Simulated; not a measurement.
Entries from a set of simulations; values are calculated unless marked as measured.

P-1 (COD entry) HgC4F6, size series (44 atoms): cost and accuracy of settings. The cell holds 44 atoms: 4 Hg, 16 C and 24 F. Cell: a = 9.912 Å, b = 11.466 Å, c = 6.394 Å, α = 104.6°, β = 109.3°, γ = 107.2°. It derives from HgC4F6 (P-1, COD entry), repeated 2×2×1. P-1 (COD entry) HgC4F6 (cell 4.956, 5.733, 6.394, 104.6, 109.3, 107.2), 2 x 2 x 1 conventional cells; ideal positions. The calculation used Kohn-Sham DFT, PBE, PAW (set soft_2), plane waves (and 2 further levels or steps), with cutoff 420 eV, 2×1×3 k-mesh, Fermi-Dirac occupations, smearing width 0.025 eV in one of its runs. The free energy per atom is -1787.2157 eV/atom and the density is 3.987 g/cm³. The pressure is 8.059 GPa and the r.m.s. force component is 0.6012 eV/Å. The spacing of highest filled and lowest empty level is 3.611 eV. The wall time of the 6 DFT runs is 2.4 min. It took 6 runs, 2.4 min in all on 4 threads of Arm Neoverse V2, shared host (the runs of this entry). Tightening the reference moves its forces by 0.27 % with a cutoff of 500 eV, within the tolerance. No finished run tests a denser k-mesh on its own, so convergence there is open. Of the other numerical variants, cutoff 250 eV (60 %) lies over 1 %. Among the changes of functional, dispersion, potentials or spin set against this reference, functional BLYP moves the forces most, by 210 meV/Å r.m.s. (35 %). The levels lack spin–orbit coupling, which is large for the heavy elements here.

[Hosts, paths, dates, database ids (printed as entryN), source tags and the programs' standing remarks are cut or masked in the printed files.]
